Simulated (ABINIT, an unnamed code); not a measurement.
# A GW chain in ABINIT: HgS (P3_221), part 3 of 3

Aim: the G0W0 gap of HgS (P3_221) on PBE, step by step.

ABINIT 10.8.3; PBE and many-body steps on it, plane waves. Known limits of the many-body steps: not at the basis limit; no spin-orbit coupling; coarse k mesh.

So far. Step 3 (Bands along the symmetry lines): The gap is 1.674 eV, −0.016 eV from the run before at this level. Step 4 (Empty states on the mesh, 3×3×2 mesh, 585 bands): On this mesh the gap is 1.689 eV.

## 5. Screening, 3×3×2 mesh, 533 bands, screening to 217.7 eV

The RPA dielectric matrix is built and inverted for each q.

This step: RPA screening on PBE, plane waves, norm-conserving pseudopotentials.

run.abi

```
acell 3*1.0 Angstrom
rprim 
  4.430708136521 0.000000000020 0.000000000000
  -2.215354068278 3.837105802972 0.000000000000
  0.000000000000 0.000000000000 9.745591000000
ntypat 2
znucl 80 16
natom 6
typat 1 1 1 2 2 2
xred 
  0.241550000000 -0.000000000000 0.666666666667
  0.758450000000 0.758450000000 -0.000000000000
  0.000000000000 0.241550000000 0.333333333333
  0.543488000000 -0.000000000000 0.166666666667
  0.456512000000 0.456512000000 0.500000000000
  0.000000000000 0.543488000000 0.833333333333
pp_dirpath "pseudos"
pseudos "Hg.upf, S.upf"
ecut 29
ngkpt 3 3 2
nshiftk 1
shiftk 0 0 0
kptopt 1
chksymbreak 0
istwfk *1
occopt 1
irdwfk 1
optdriver 3
nband 533
ecuteps 8
inclvkb 2
awtr 1
symchi 1
indata_prefix "in"
outdata_prefix "out"
tmpdata_prefix "tmp"
```

Started as:

```console
$ OMP_NUM_THREADS=1 mpirun -n 16 abinit run.abi > log
```

Numbers of over 12 decimals in the logs are rounded to 6 here.

The program printed:

```text
.Version 10.8.3 of ABINIT. v10.8.2 released Aug 2026.

 Symmetries : space group P3_2 2 1 (#154); Bravais hP (primitive hexag.)
[... echo of the input left out ...]
== DATASET  1 ==================================================================
-   mpi_nproc: 16, omp_nthreads: 1 (-1 if OMP is not activated)

--- !DatasetInfo
iteration_state: {dtset: 1, }
dimensions: {natom: 6, nkpt: 6, mband: 533, nsppol: 1, nspinor: 1, nspden: 1, mpw: 8400, }
cutoff_energies: {ecut:  29.0, pawecutdg:  -1.0, }
electrons: {nelect:   7.80000000E+01, charge:   0.00000000E+00, occopt:   1.00000000E+00, tsmear:   1.00000000E-02, }

 SCREENING: Calculation of the susceptibility and dielectric matrices

 Based on a program developped by R.W. Godby, V. Olevano, G. Onida, and L. Reining.
 Incorporated in ABINIT by V. Olevano, G.-M. Rignanese, and M. Torrent.
.Using double precision arithmetic ; gwpc =  8

[... cell and pseudopotentials left out ...]
--------------------------------------------------------------------------------

 ==== K-mesh for the wavefunctions ====
 Number of points in the irreducible wedge :     6
[... list of points left out ...]
 Together with  6 symmetry operations and time-reversal symmetry
 yields    18 points in the full Brillouin Zone.

 ==== Q-mesh for the screening function ====
 Number of points in the irreducible wedge :     6
[... list of points left out ...]
 Together with  6 symmetry operations and time-reversal symmetry
 yields    18 points in the full Brillouin Zone.

 setmesh: FFT mesh size selected  =    27x   27x   72
          total number of points  =        52488

 vcoul_init : cutoff-mode = AUXILIARY_FUNCTION
 q-points for optical limit:   1
     1)      0.000010    0.000020    0.000030

- screening: taking advantage of time-reversal symmetry
- Maximum band index for partially occupied states nbvw = 39
- Remaining bands to be divided among processors   nbcw = 494
- Number of bands treated by each node ~30

 Number of electrons calculated from density =   78.0000; Expected =   78.0000
 average of density, n =  0.069761
 r_s =    1.5070
 omega_plasma =   25.4778 [eV]

 calculating chi0 at frequencies [eV] :
  1    0.000000E+00    0.000000E+00
  2    0.000000E+00    2.547781E+01

--------------------------------------------------------------------------------
  q-point number  1        q = ( 0.000000, 0.000000, 0.000000) [r.l.u.]
--------------------------------------------------------------------------------
[... chi0 elements left out ...]
 For q-point:  0.000010 0.000020 0.000030
  dielectric constant =   6.3102
  dielectric constant without local fields =   7.7899

  Average fulfillment of the sum rule on Im[epsilon] for q-point    1 :     88.60  [%]
[... wings left out ...]
  q-point number  2        q = ( 0.333333, 0.000000, 0.000000) [r.l.u.]
--------------------------------------------------------------------------------
[... chi0 elements left out ...]
  Average fulfillment of the sum rule on Im[epsilon] for q-point    2 :     89.55  [%]

 [... 4 further q-points ...]
```

Numbers from this step:

* ε∞ with local fields, on this mesh, along the program's q direction: 6.310
* the same without local fields: 7.790
* plasma frequency: 25.48 eV
* plane waves in the screening matrix: 1199

Local fields lower ε∞ by 19 %. On a Γ-centred mesh this coarse the value itself is usually too large, while a short band sum pulls it down.

## 6. Self-energy, 3×3×2 mesh, 533 bands, screening to 217.7 eV

The self-energy is evaluated for the states that the input lists, and the levels follow from it, in one-shot runs by the linearised quasiparticle equation.

This step: G0W0 on PBE, plane waves, norm-conserving pseudopotentials.

Changes to run.abi since step 5:

```diff
@@ -27,8 +27,17 @@
 irdwfk 1
-optdriver 3
+optdriver 4
 nband 533
+gwcalctyp 0
+ecutsigx 29
+symsigma 1
+nkptgw 2
+kptgw 
+  0.0000000000 0.0000000000 0.5000000000
+  0.0000000000 0.0000000000 0.0000000000
+bdgw 
+  38 41
+  38 42
 ecuteps 8
-inclvkb 2
-awtr 1
-symchi 1
+irdscr 1
+ppmodel 1
 indata_prefix "in"
```

The program printed:

```text
.Version 10.8.3 of ABINIT. v10.8.2 released Aug 2026.

 Symmetries : space group P3_2 2 1 (#154); Bravais hP (primitive hexag.)
[... echo of the input left out ...]
== DATASET  1 ==================================================================
-   mpi_nproc: 16, omp_nthreads: 1 (-1 if OMP is not activated)

--- !DatasetInfo
iteration_state: {dtset: 1, }
dimensions: {natom: 6, nkpt: 6, mband: 533, nsppol: 1, nspinor: 1, nspden: 1, mpw: 8400, }
cutoff_energies: {ecut:  29.0, pawecutdg:  -1.0, }
electrons: {nelect:   7.80000000E+01, charge:   0.00000000E+00, occopt:   1.00000000E+00, tsmear:   1.00000000E-02, }

 SIGMA: Calculation of the GW corrections

 Based on a program developped by R.W. Godby, V. Olevano, G. Onida, and L. Reining.
 Incorporated in ABINIT by V. Olevano, G.-M. Rignanese, and M. Torrent.
.Using double precision arithmetic ; gwpc =  8

[... cell and pseudopotentials left out ...]
--------------------------------------------------------------------------------

 ==== K-mesh for the wavefunctions ====
 Number of points in the irreducible wedge :     6
[... list of points left out ...]
 Together with  6 symmetry operations and time-reversal symmetry
 yields    18 points in the full Brillouin Zone.

 ==== Q-mesh for screening function ====
 Number of points in the irreducible wedge :     6
[... list of points left out ...]
 Together with  6 symmetry operations and time-reversal symmetry
 yields    18 points in the full Brillouin Zone.

 vcoul_init : cutoff-mode = AUXILIARY_FUNCTION
 q-points for optical limit:   1
     1)      0.000010    0.000020    0.000030
 setmesh: FFT mesh size selected  =    36x   36x   90
          total number of points  =       116640

 Number of electrons calculated from density =   78.0000; Expected =   78.0000
 average of density, n =  0.069761
 r_s =    1.5070
 omega_plasma =   25.4778 [eV]

 === KS Band Gaps ===
  >>>> For spin  1
   Minimum direct gap =   1.7008 [eV], located at k-point      :   0.0000  0.0000  0.0000
   Fundamental gap    =   1.6891 [eV], Top of valence bands at :   0.0000  0.0000  0.5000
                                       Bottom of conduction at :   0.0000  0.0000  0.0000
 SIGMA fundamental parameters:
 PLASMON POLE MODEL  1
 number of plane-waves for SigmaX                 8355
 number of plane-waves for SigmaC and W           1199
 number of plane-waves for wavefunctions          8355
 number of bands                                   533
 number of independent spin polarizations            1
 number of spinorial components                      1
 number of k-points in IBZ                           6
 number of q-points in IBZ                           6
 number of symmetry operations                       6
 number of k-points in BZ                           18
 number of q-points in BZ                           18
 number of frequencies for dSigma/dE                 9
 frequency step for dSigma/dE [eV]                0.25
 number of omega for Sigma on real axis              0
 max omega for Sigma on real axis  [eV]           0.00
 zcut for avoiding poles [eV]                     0.10

 EPSILON^-1 parameters (SCR file):
 dimension of the eps^-1 matrix on file           1199
 dimension of the eps^-1 matrix used              1199
 number of plane-waves for wavefunctions          8355
 number of bands                                   533
 number of q-points in IBZ                           6
 number of frequencies                               2
 number of real frequencies                          1
 number of imag frequencies                          1

 matrix elements of self-energy operator (all in [eV])

 Perturbative Calculation

--- !SelfEnergy_ee
iteration_state: {dtset: 1, }
kpoint     : [   0.000,    0.000,    0.500, ]
spin       : 1
KS_gap     :    2.466
QP_gap     :    3.598
Delta_QP_KS:    1.132
data: !SigmaeeData |
     Band     E0 <VxcDFT>   SigX SigC(E0)      Z dSigC/dE  Sig(E)    E-E0       E
       38   3.615 -14.231 -17.161   2.001   0.779  -0.284 -14.955  -0.724   2.891
       39   3.615 -14.231 -17.161   2.001   0.779  -0.284 -14.955  -0.724   2.891
       40   6.081 -13.892 -10.137  -3.244   0.799  -0.251 -13.483   0.409   6.489
       41   6.081 -13.892 -10.137  -3.244   0.799  -0.251 -13.483   0.409   6.489

--- !SelfEnergy_ee
iteration_state: {dtset: 1, }
kpoint     : [   0.000,    0.000,    0.000, ]
spin       : 1
KS_gap     :    1.701
QP_gap     :    2.788
Delta_QP_KS:    1.087
data: !SigmaeeData |
     Band     E0 <VxcDFT>   SigX SigC(E0)      Z dSigC/dE  Sig(E)    E-E0       E
       38   3.603 -14.146 -17.065   1.991   0.779  -0.284 -14.869  -0.723   2.880
       39   3.603 -14.146 -17.065   1.991   0.779  -0.284 -14.869  -0.723   2.880
       40   5.304 -14.418 -11.225  -2.738   0.800  -0.250 -14.054   0.364   5.668
       41   7.061 -11.670  -7.643  -3.622   0.811  -0.234 -11.342   0.328   7.389
       42   7.061 -11.670  -7.643  -3.622   0.811  -0.234 -11.342   0.328   7.389

== END DATASET(S) ==============================================================
================================================================================

 -outvars: echo values of variables after computation  --------
           etotal      0.0000000000E+00
            nband         533
             nkpt           6
          spgroup         154
 [... the other variables as echoed above ...]

 Calculation completed.
```

This step gave:

```
G0W0 gap on the points computed              : 2.777 eV
starting gap on the mesh                     : 1.689 eV
k of the valence top                         : 0, 0, 0.5
k of the conduction bottom                   : 0, 0, 0
Z at the valence top                         : 0.779
Z at the conduction bottom                   : 0.8
least direct G0W0 gap on the computed points : 2.788 eV
```

The gap on the mesh goes from 1.69 eV to 2.78 eV, a correction of +1.09 eV.

Limits: finite bands, cutoff and mesh; no spin-orbit coupling; coarse k mesh. v1 is the top filled band, c1 the lowest empty one. Levels before and after the correction, in eV, zero at the valence-band top of each column:

```
           conduction bottom  valence top
Kohn-Sham               1.69         0.00
     G0W0               2.78         0.00
```

```csv
,level,energy (eV)
Kohn-Sham,(0 0 0.5) v2-v1,0.000
Kohn-Sham,(0 0 0.5) c1-c2,2.466
Kohn-Sham,Γ v2-v1,-0.011
Kohn-Sham,Γ c1,1.689
Kohn-Sham,Γ c2-c3,3.446
G0W0,(0 0 0.5) v2-v1,0.000
G0W0,(0 0 0.5) c1-c2,3.598
G0W0,Γ v2-v1,-0.011
G0W0,Γ c1,2.777
G0W0,Γ c2-c3,4.498
```

## 8. Results

| Item | Value |
| --- | --- |
| PBE gap | 1.67 eV, indirect (only 27 meV under the direct gap) |
| G0W0 gap on the mesh | 2.78 eV |
| GW settings | 3×3×2 mesh, 533 bands, screening to 217.7 eV, Godby-Needs plasmon pole |
| known limits | not at the basis limit; no spin-orbit coupling; coarse k mesh |

G0W0 moves the gap on the mesh from 1.69 eV to 2.78 eV (+1.09 eV), with Z of 0.78 and 0.80 at the edges. Local fields lower the RPA ε∞ on this mesh from 7.79 to 6.31; a Γ-centred mesh this coarse tends to raise both, most where the direct gap is narrow, while a short band sum lowers them. Only 2 of the mesh's irreducible points were corrected, so a valley elsewhere could overtake. Bands and cutoff are finite, so the gap is not at the basis limit. The miss can reach some tenths of an eV and take either sign; the mesh is an error of its own. In the G0W0 run levels were corrected at 2 k points alone, so a gap called «on the mesh» is the least over those, and an edge elsewhere would be missed. The 3×3×2 mesh is coarse for this cell, which bears on the long-range parts of exchange and screening. The many-body steps are scalar-relativistic: spin-orbit coupling is not in them.

[Paths, hosts, dates, memory and timing lines, banners, echoed tables and standing remarks are left out of the program output.]

[Logs are printed without paths, hosts, clocks, repeated set-up lines and the standing remarks that a program may print on its own settings, such as how far it seeks lower states.]

[Runs of the session that timed out or met a known fault of the program may be left out.]

[Hosts, paths, dates, database ids (printed as entryN), source tags and the programs' standing remarks are cut or masked in the printed files.]

[G0W0 gaps are taken among the corrected bands and points alone; a level outside them can change the order at an edge.]

[Where the unnamed code stands beside ABINIT at settings called matched, ABINIT's density can come from a denser mesh and the files from another edition; pairs whose starting gaps differed by over 0.03 eV were left out, so agreement reads better than it is.]
